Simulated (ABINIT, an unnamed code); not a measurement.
An input for ABINIT 10.8.3 (Li2HN (Imm2)):

```
acell 3*1.0 Angstrom
rprim 
  -1.773195000000 2.707375000000 1.727571000000
  1.773195000000 -2.707375000000 1.727571000000
  1.773195000000 2.707375000000 -1.727571000000
ntypat 3
znucl 3 1 7
natom 4
typat 1 1 2 3
xred 
  0.805913000000 0.522038000000 0.283875000000
  0.238163000000 0.522038000000 0.716125000000
  0.237489000000 0.237489000000 0.000000000000
  0.938435000000 0.938435000000 0.000000000000
pp_dirpath "pseudos"
pseudos "Li.upf, H.upf, N.upf"
ecut 36
ngkpt 6 6 6
nshiftk 1
shiftk 0.11 0.21 0.31
kptopt 3
chksymbreak 0
iscf -2
irdden 1
istwfk *1
nband 22
nbdbuf 4
tolwfr 1e-09
nstep 60
prtvol 0
indata_prefix "in"
outdata_prefix "out"
tmpdata_prefix "tmp"
```

```sh
OMP_NUM_THREADS=1 mpirun -n 4 abinit run.abi > log
```

**Question.** How long will it take on 4 MPI ranks of Arm Neoverse V1, shared host, and how much memory?

It took 38 s; on shared hardware allow 19 s to 77 s. Peak host memory was 0.41 GiB.

[Paths, hosts, dates, memory and timing lines, banners, echoed tables and standing remarks are left out of the program output.]

[Logs are printed without paths, hosts, clocks, repeated set-up lines and the standing remarks that a program may print on its own settings, such as how far it seeks lower states.]

[Runs of the session that timed out or met a known fault of the program may be left out.]

[Hosts, paths, dates, database ids (printed as entryN), source tags and the programs' standing remarks are cut or masked in the printed files.]

[G0W0 gaps are taken among the corrected bands and points alone; a level outside them can change the order at an edge.]

[Where the unnamed code stands beside ABINIT at settings called matched, ABINIT's density can come from a denser mesh and the files from another edition; pairs whose starting gaps differed by over 0.03 eV were left out, so agreement reads better than it is.]
